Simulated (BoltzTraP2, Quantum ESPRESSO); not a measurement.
# Carriers in AlP, part 3 of 5

Aim: where do the bands of AlP have their extrema, how heavy are electrons and holes, and what Seebeck coefficient follows?

Quantum ESPRESSO 7.5; DFT PBEsol, scalar-relativistic, plane waves, PseudoDojo norm-conserving pseudopotentials.

So far, gap on the ground-state mesh (eV): step 2 (a first look on a coarse mesh) 1.42; step 3 (ground state) 1.43.

The database entry behind the starting cell differs from later determinations by our own check (0.1 to 0.3 % short, probably kX units), so it need not match the best structure at ambient conditions.

### 5. Curvature at the band edges

Central differences along 13 directions give the curvature at each extremum. Two step lengths are used, which the caption names.

The input, bands.in:

```
&CONTROL
  verbosity = 'high'
  calculation = 'bands'
  prefix      = 'x'
  outdir      = './tmp'
  pseudo_dir  = './pseudo'
/
&SYSTEM
  nbnd = 12
  ibrav       = 0
  nat         = 2
  ntyp        = 2
  ecutwfc     = 44.0
  occupations = 'fixed'
/
&ELECTRONS
  diago_full_acc = .true.
  diago_thr_init = 1.0d-9
  conv_thr         = 1.0d-12
  mixing_beta      = 0.7
  electron_maxstep = 100
/
ATOMIC_SPECIES
 Al     26.9815  Al.upf
 P      30.9738  P.upf
CELL_PARAMETERS angstrom
     0.000000000    2.725500000    2.725500000
     2.725500000    0.000000000    2.725500000
     2.725500000    2.725500000    0.000000000
ATOMIC_POSITIONS crystal
 Al     0.000000000   0.000000000   0.000000000
 P      0.750000000   0.750000000   0.750000000
K_POINTS crystal
 106
   0.000000000 -0.500000000 -0.500000000 1
   0.000000000 -0.482648928 -0.482648928 1
   0.017351072 -0.500000000 -0.482648928 1
   0.017351072 -0.482648928 -0.500000000 1
   0.012269061 -0.487730939 -0.475461879 1
  -0.012269061 -0.487730939 -0.500000000 1
   0.012269061 -0.475461879 -0.487730939 1
  -0.012269061 -0.500000000 -0.487730939 1
      [... 98 more points cut here ...]
```

Command:

```bash
OMP_NUM_THREADS=1 mpirun -n 8 pw.x -nk 8 -in bands.in > bands.out
```

What it wrote:

```text
[banner, memory and clock lines left out]
Program PWSCF v.7.5

     Atomic positions and unit cell read from directory:
     ./tmp/x.save/

     Message from routine setup:
     using ibrav=0 with symmetry is DISCOURAGED, use correct ibrav instead

     G-vector sticks info

     bravais-lattice index     =            0
     lattice parameter (alat)  =       7.2838  a.u.
     unit-cell volume          =     273.2531 (a.u.)^3
     number of atoms/cell      =            2
     number of atomic types    =            2
     number of electrons       =         8.00
     number of Kohn-Sham states=           12
     kinetic-energy cutoff     =      44.0000  Ry
     charge density cutoff     =     176.0000  Ry
     Exchange-correlation= PBESOL
                           (   1   4  10   8   0   0   0)

     celldm(1)=   7.283834  celldm(2)=   0.000000  celldm(3)=   0.000000
     celldm(4)=   0.000000  celldm(5)=   0.000000  celldm(6)=   0.000000

     crystal axes: (cart. coord. in units of alat)
               a(1) = (   0.000000   0.707107   0.707107 )
               a(2) = (   0.707107   0.000000   0.707107 )
               a(3) = (   0.707107   0.707107   0.000000 )

     reciprocal axes: (cart. coord. in units 2 pi/alat)
               b(1) = ( -0.707107  0.707107  0.707107 )
               b(2) = (  0.707107 -0.707107  0.707107 )
               b(3) = (  0.707107  0.707107 -0.707107 )

     PseudoPot. # 1 for Al read from file:
     ./pseudo/Al.upf
     Pseudo is Norm-conserving + core correction, Zval =  3.0
     Using radial grid of 1876 points,  6 beta functions with:
                l(1) =   0
                l(2) =   0
                l(3) =   1
                l(4) =   1
                l(5) =   2
                l(6) =   2

     PseudoPot. # 2 for P  read from file:
     ./pseudo/P.upf
     Pseudo is Norm-conserving + core correction, Zval =  5.0
     Using radial grid of 1298 points,  6 beta functions with:
                l(1) =   0
                l(2) =   0
                l(3) =   1
                l(4) =   1
                l(5) =   2
                l(6) =   2

     atomic species   valence    mass     pseudopotential
     Al                3.00    26.98150     Al( 1.00)
     P                 5.00    30.97380     P ( 1.00)

     24 Sym. Ops. (no inversion) found

   Cartesian axes

     site n.     atom                  positions (alat units)
         1        Al     tau(   1) = (   0.0000000   0.0000000   0.0000000  )
         2        P      tau(   2) = (   1.0606602   1.0606602   1.0606602  )

   Crystallographic axes

     site n.     atom                  positions (cryst. coord.)
         1        Al     tau(   1) = (  0.0000000  0.0000000  0.0000000  )
         2        P      tau(   2) = (  0.7500000  0.7500000  0.7500000  )

     number of k points=   106
                       cart. coord. in units 2pi/alat
        k(    1) = (  -0.7071068   0.0000000   0.0000000), wk =   0.0188679
        k(    2) = (  -0.6825687  -0.0000000   0.0000000), wk =   0.0188679
        k(    3) = (  -0.7071068   0.0245381  -0.0000000), wk =   0.0188679
        k(    4) = (  -0.7071068  -0.0000000   0.0245381), wk =   0.0188679
        k(    5) = (  -0.6897557   0.0173511   0.0000000), wk =   0.0188679
        k(    6) = (  -0.6897557  -0.0173511   0.0000000), wk =   0.0188679
        [...]

                       cryst. coord.
        k(    1) = (   0.0000000  -0.5000000  -0.5000000), wk =   0.0188679
        k(    2) = (   0.0000000  -0.4826489  -0.4826489), wk =   0.0188679
        k(    3) = (   0.0173511  -0.5000000  -0.4826489), wk =   0.0188679
        k(    4) = (   0.0173511  -0.4826489  -0.5000000), wk =   0.0188679
        k(    5) = (   0.0122691  -0.4877309  -0.4754619), wk =   0.0188679
        k(    6) = (  -0.0122691  -0.4877309  -0.5000000), wk =   0.0188679
        [...]

     Dense  grid:    10849 G-vectors     FFT dimensions: (  32,  32,  32)

     Dynamical RAM for                 wfc:       0.25 MB

     Dynamical RAM for     wfc (w. buffer):       0.25 MB

     Dynamical RAM for           str. fact:       0.33 MB

     Dynamical RAM for           local pot:       0.00 MB

     Dynamical RAM for          nlocal pot:       0.74 MB

     Dynamical RAM for                qrad:       2.13 MB

     Dynamical RAM for          rho,v,vnew:       1.25 MB

     Dynamical RAM for           G-vectors:       0.70 MB

     Dynamical RAM for          h,s,v(r/c):       0.03 MB

     Dynamical RAM for          <psi|beta>:       0.01 MB

     Dynamical RAM for                 psi:       0.49 MB

     Dynamical RAM for                hpsi:       0.49 MB

     Dynamical RAM for      wfcinit/wfcrot:       0.50 MB

     The potential is recalculated from file :
     ./tmp/x.save/charge-density

     Starting wfcs are    8 randomized atomic wfcs +    4 random wfcs

     Band Structure Calculation
     Davidson diagonalization with overlap

     Computing kpt #:     1  of    14 on this pool

     Computing kpt #:     2  of    14 on this pool

     Computing kpt #:     3  of    14 on this pool

     Computing kpt #:     4  of    14 on this pool

     Computing kpt #:     5  of    14 on this pool

     Computing kpt #:     6  of    14 on this pool

     Computing kpt #:     7  of    14 on this pool

     Computing kpt #:     8  of    14 on this pool

     Computing kpt #:     9  of    14 on this pool

     Computing kpt #:    10  of    14 on this pool

     Computing kpt #:    11  of    14 on this pool

     Computing kpt #:    12  of    14 on this pool

     Computing kpt #:    13  of    14 on this pool

     Computing kpt #:    14  of    14 on this pool

     ethr =  1.00E-09,  avg # of iterations = 54.3

     End of band structure calculation

          k =-0.7071 0.0000 0.0000 (  1362 PWs)   bands (ev):

    -4.1549  -0.3337   2.8880   2.8880   6.4504   7.3900  16.0301  16.0301
    16.9941  17.0478  17.0478  17.8315

          k =-0.6826-0.0000 0.0000 (  1350 PWs)   bands (ev):

    -4.1685  -0.3153   2.8922   2.8922   6.4584   7.3973  15.9303  15.9303
    16.9517  17.1499  17.1499  17.7712

          k =-0.7071 0.0245-0.0000 (  1358 PWs)   bands (ev):

    -4.1543  -0.3301   2.8734   2.8761   6.4756   7.4154  15.9405  16.0189
    16.6795  17.0243  17.3337  17.9117

          k =-0.7071-0.0000 0.0245 (  1358 PWs)   bands (ev):

    -4.1543  -0.3301   2.8734   2.8761   6.4756   7.4154  15.9405  16.0189
    16.6795  17.0243  17.3337  17.9117

     [... levels at further points cut ...]
          k = 0.0106-0.0106-0.0106 (  1363 PWs)   bands (ev):

    -6.5327   4.9998   5.0223   5.0223   8.2577   9.5315   9.5348   9.5348
    13.7943  13.7943  15.1676  17.1417

     XML data file, pseudopotentials, collected wavefunctions
```

The job ended after 2.9 s (8 MPI ranks of Arm Neoverse V2, shared host; peak memory 0.08 GiB).

This step gave:

| Property | Result |
| --- | --- |
| gap | 1.426 eV |
| least direct gap at the extrema | 3.215 eV |

Principal masses from central differences at 0.008 and 0.03 1/Å; none where several bands meet, where no mass tensor could be fitted or where the gap at the point is too small for a parabola; 0.04 and 0.08 1/Å away from Γ, where the plane-wave count jumps with k. Band extrema:

```
      band  point  k1    k2    k3  valleys in the zone  degeneracy  E - E_VBM (eV)  direct gap there (eV)  m1 (m_e)  m2 (m_e)  m3 (m_e)  DOS mass of one valley (m_e)  conductivity mass (m_e)  non-parabolicity (1/eV)
conduction      X   0  -0.5  -0.5                    3           1           1.426                  3.562     0.244     0.244     0.752                         0.356                    0.315                        -
   valence      Γ   0     0     0                    1           3               0                  3.215         -         -         -                             -                        -                        -
```

Cartesian directions of the cell. Directional masses, by row:

```
      band  point  branch from the edge  offset from the edge (eV)  m along 100 (m_e)  m along 010 (m_e)  m along 001 (m_e)  m along 110 (m_e)  m along 101 (m_e)  m along 011 (m_e)  m along 111 (m_e)
conduction      X                     1                          0              0.762              0.242              0.242              0.367              0.367              0.247              0.317
   valence      Γ                     1                          0              0.539              0.539              0.539               6.79               6.79               6.79                1.4
   valence      Γ                     2                          0              0.539              0.539              0.539              0.539              0.539              0.539                1.4
   valence      Γ                     3                          0              0.197              0.197              0.197              0.148              0.148              0.148              0.136
```

The band alignment (eV, zero at the valence-band maximum):

```
              energy (eV)
conduction X         1.43
   valence Γ         0.00
   valence Γ         0.00
   valence Γ         0.00
```

The refined gap is 1.426 eV, within a few meV of the value on the ground-state mesh. The valence top is threefold here, which spin–orbit coupling would split.

(Continued in part 4 of 5.)

[Launcher and loader lines and one remark on files are left out of these logs.]

[Logs are printed without paths, hosts, clocks, repeated set-up lines and the standing remarks that a program may print on its own settings, such as how far it seeks lower states.]

[Hosts, paths, dates, database ids (printed as entryN), source tags and the programs' standing remarks are cut or masked in the printed files.]
